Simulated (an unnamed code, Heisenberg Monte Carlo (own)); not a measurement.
**VO2: the spin model worked by hand**

The couplings of VO2 come from one DFT run. What ordering temperature do they give in mean field, and can the program's values be reproduced by hand?

Program: the unnamed code. Level of theory: PBEsol with U = 3.2 eV on V d; plane-wave spin-polarised DFT, collinear, default PAW files, exchange couplings from one run's states. Results are calculated unless marked as measured.

In doubt: couplings from runs with rigid moments are approximate, which bears on exchange couplings and what follows from them.

## (1) The starting structure

The structure is orthorhombic, space group Pnnm (No. 58). The conventional cell has a = 4.479 Å, b = 4.530 Å, c = 3.038 Å, α = 90.00°, β = 90.00°, γ = 90.00°. V has 6 O at 1.91 to 1.99 Å nearest. Nearest to O lie 3 V at 1.91 to 1.99 Å. Farther neighbours and most contacts between anions are not listed.

## (2) What the run gave

input.yaml reads:

```yaml
crystal:
  lattice:
    - [4.478754, 0.0, 0.0]
    - [0.0, 4.529512, 0.0]
    - [0.0, 0.0, 3.03751]
  atoms:
    - { symbol: V, position: [0.0, 0.0, 0.5], spin: 0.9 }
    - { symbol: V, position: [0.5, 0.5, 0.0], spin: 0.9 }
    - { symbol: O, position: [0.290267, 0.308326, 0.5] }
    - { symbol: O, position: [0.709733, 0.691674, 0.5] }
    - { symbol: O, position: [0.209733, 0.808326, 0.0] }
    - { symbol: O, position: [0.790267, 0.191674, 0.0] }
magnetization:
  spin_polarized: true
kpoints:
  mp_grid: { grid: [8, 8, 10] }
  band_path:
    path:
      - [0.0, 0.0, 0.0]
      - [0.5, 0.0, 0.0]
      - [0.5, 0.5, 0.0]
      - [0.0, 0.5, 0.0]
      - [0.0, 0.0, 0.0]
      - [0.0, 0.0, 0.5]
      - [0.5, 0.0, 0.5]
    npoints: 11
hamiltonian:
  xc: pbesol
  hubbard:
    sites: [{ species: V, l: d, u_eff: 3.2, starting_ns: occupation_matrices }]
    projectors: ortho-atomic
scf:
  occupations: { method: fermi_dirac, width: 0.1 }
  lower_state_search: "off"
output:
  write_bands: true
  eigenstates:
    nscf_kmesh: { grid: [8, 8, 12] }
    top_band: c50
    exchange_couplings: { magnetic: [{ species: V }] }
checkpoint:
  read: ground.run
```

Run with:

```
> dft run input.yaml --threads 4 --pin off --max-ram 8192MiB --backend cpu --events-out ev --progress --plain --runs-dir out
```

Numbers of over 12 decimals in the logs are rounded to 6 here.

The program printed:

```text
[...]
k-point 0 ↑: bands = [... 21 lower, 8.1384, 8.3189, 8.7244, 8.7461, 9.2493, 10.2286, 10.3628, 10.4056, ... 3 higher]
  k-point 1 ↑: bands = [... 21 lower, 8.2567, 8.4464, 8.4875, 8.5137, 9.1406, 10.2326, 10.5754, 10.6055, ... 3 higher]
  k-point 2 ↑: bands = [... 21 lower, 7.8739, 7.9289, 8.3767, 8.6324, 8.8199, 10.3134, 10.9840, 11.0012, ... 3 higher]
  k-point 149 ↓: bands = [... 21 lower, 7.6896, 8.4475, 8.4475, 11.6759, 11.6759, 11.9023, 11.9023, 13.1643, ... 3 higher]
Occupation matrices written to <dir>
[key lines of the parts left out:]
SCF converged after 12 iterations
Magnetization: 2.0001 μB (26.0000 up, 24.0000 down)
Free energy (F): -8012.305908 eV
Fermi energy:    9.641781 eV
```

The job ended after 18 min (4 threads of Arm Neoverse V2, shared host; peak memory 1.8 GiB).

This run about the ferromagnetic state, at constrained moments, gave the couplings below. The convention is E = −Σ J_ij e_i·e_j over ordered pairs of unit vectors, so every pair counts twice and J > 0 favours parallel moments. The V atoms that carry the moments see the same couplings, so one of them stands for all; s is +1 for neighbours whose moment is parallel in this state and −1 for opposed ones.

```csv
distance (Å),neighbours z,s,J (meV)
3.04,2,+1,1.37
3.53,8,+1,1.28
4.48,2,+1,0.018
4.53,2,+1,-0.0269
5.41,4,+1,-0.0272
5.45,4,+1,-0.0208
5.56,8,+1,0.0238
6.08,2,+1,-0.178
6.37,2,+1,0.00579
6.37,2,+1,-0.474
```

Shells beyond 6.37 Å are left out: from this cut on the running sum stays, over the next shells, within 2.5 % of the sum out to 11.1 Å, so closeness to the program's value is partly built in; the exercise shows the formula.

## (3) The molecular field

In mean field each spin sees h = 2 J₀ m along its own direction, with J₀ = Σ z s J (the 2 comes from counting each pair twice). For classical unit spins m = coth x − 1/x with x = h/k_BT, which is x/3 for small x, so order sets in at k_BT = 2 J₀/3.

| distance (Å) | z × s × J | term (meV) | running J₀ (meV) | 2 J₀/3k_B (K) |
| --- | --- | --- | --- | --- |
| 3.04 | 2 × (+1) × (1.37) | 2.74 | 2.74 | 21.2 |
| 3.53 | 8 × (+1) × (1.28) | 10.2 | 13.0 | 100 |
| 4.48 | 2 × (+1) × (0.018) | 0.036 | 13.0 | 101 |
| 4.53 | 2 × (+1) × (-0.0269) | -0.0538 | 13.0 | 100 |
| 5.41 | 4 × (+1) × (-0.0272) | -0.109 | 12.9 | 99.4 |
| 5.45 | 4 × (+1) × (-0.0208) | -0.0832 | 12.8 | 98.8 |
| 5.56 | 8 × (+1) × (0.0238) | 0.190 | 13.0 | 100 |
| 6.08 | 2 × (+1) × (-0.178) | -0.356 | 12.6 | 97.5 |
| 6.37 | 2 × (+1) × (0.00579) | 0.0116 | 12.6 | 97.6 |
| 6.37 | 2 × (+1) × (-0.474) | -0.948 | 11.7 | 90.3 |

With k_B = 0.08617 meV/K: T = 2 × 11.67 / (3 × 0.08617) = 90.3 K. The program, summing all shells, gives 91.7 K.

## (4) Energies of other orders

The energy of a collinear order is −Σ z s J a spin, with the signs s of that order. Summed by program over every pair out to 11.1 Å, against the free energies of self-consistent runs at a smearing of 0.1 eV (meV a magnetic atom, above «ferro ++»; q in fractions of the reciprocal vectors of the smallest cell):

| typed order | from the couplings | self-consistent | largest moment (μB) |
| --- | --- | --- | --- |
| antiferro q=(0,1/2,0) +−+− | 8.43 | 7.71 | 0.84 |
| antiferro q=(1/2,1/2,0) +−+− | 10.3 | 9.68 | 0.87 |
| antiferro q=(1/2,0,1/2) +−+− | 14.2 | 11.3 | 0.82 |
| antiferro +− | 21.2 | 18.7 | 0.82 |

## (5) Results

```json
{
 "J₀ from the table": "11.7 meV",
 "mean-field temperature by hand": "90.3 K",
 "mean-field temperature of the program": "91.7 K"
}
```

In words: The table gives J₀ = 11.7 meV and a mean-field temperature of 90.3 K, 1.5 % from the program's value. Summed by distance, the neighbours at 3.53 Å support the order most, with 10.2 meV. The negative terms, 5 of 10, work against the order and lower J₀ by 1.55 meV together. The couplings miss the energies of the other orders by up to 26 %; leaving out the last 1 Å of pairs moves the sums by up to 0.0658 meV. Fluctuations lower the estimate: 61.8 K by Tyablikov, 63.0 K by Monte Carlo (own code), smoothed heat-capacity peak and 68.9 K by its susceptibility peak, against 91.7 K in mean field.

What this leaves open: In sibling runs with other settings (the kind of rotation; 1 of 1 at rigid moments) this order has 71.0 K in mean field. This exercise is set only for crystals whose listed pairs give the program's mean-field value within 4 %, so that agreement is no test of the method. Temperatures are for classical spins of fixed length. The cell is a computed entry of a database, at its computed volume; whether it is the phase that this substance takes at low temperature was not checked, so the results belong to this structure alone. The program's own search for lower states was off in the run that this rests on.

[Logs and program files are shortened in this print: banners, set-up blocks, solver, clock and traceback lines can be left out without a mark of their own.]

[Logs are printed without paths, hosts, clocks, repeated set-up lines and the standing remarks that a program may print on its own settings, such as how far it seeks lower states.]

[Hosts, paths, dates, database ids (printed as entryN), source tags and the programs' standing remarks are cut or masked in the printed files.]

[Where a cell is said to come from a database of computed structures, the database is the Materials Project.]
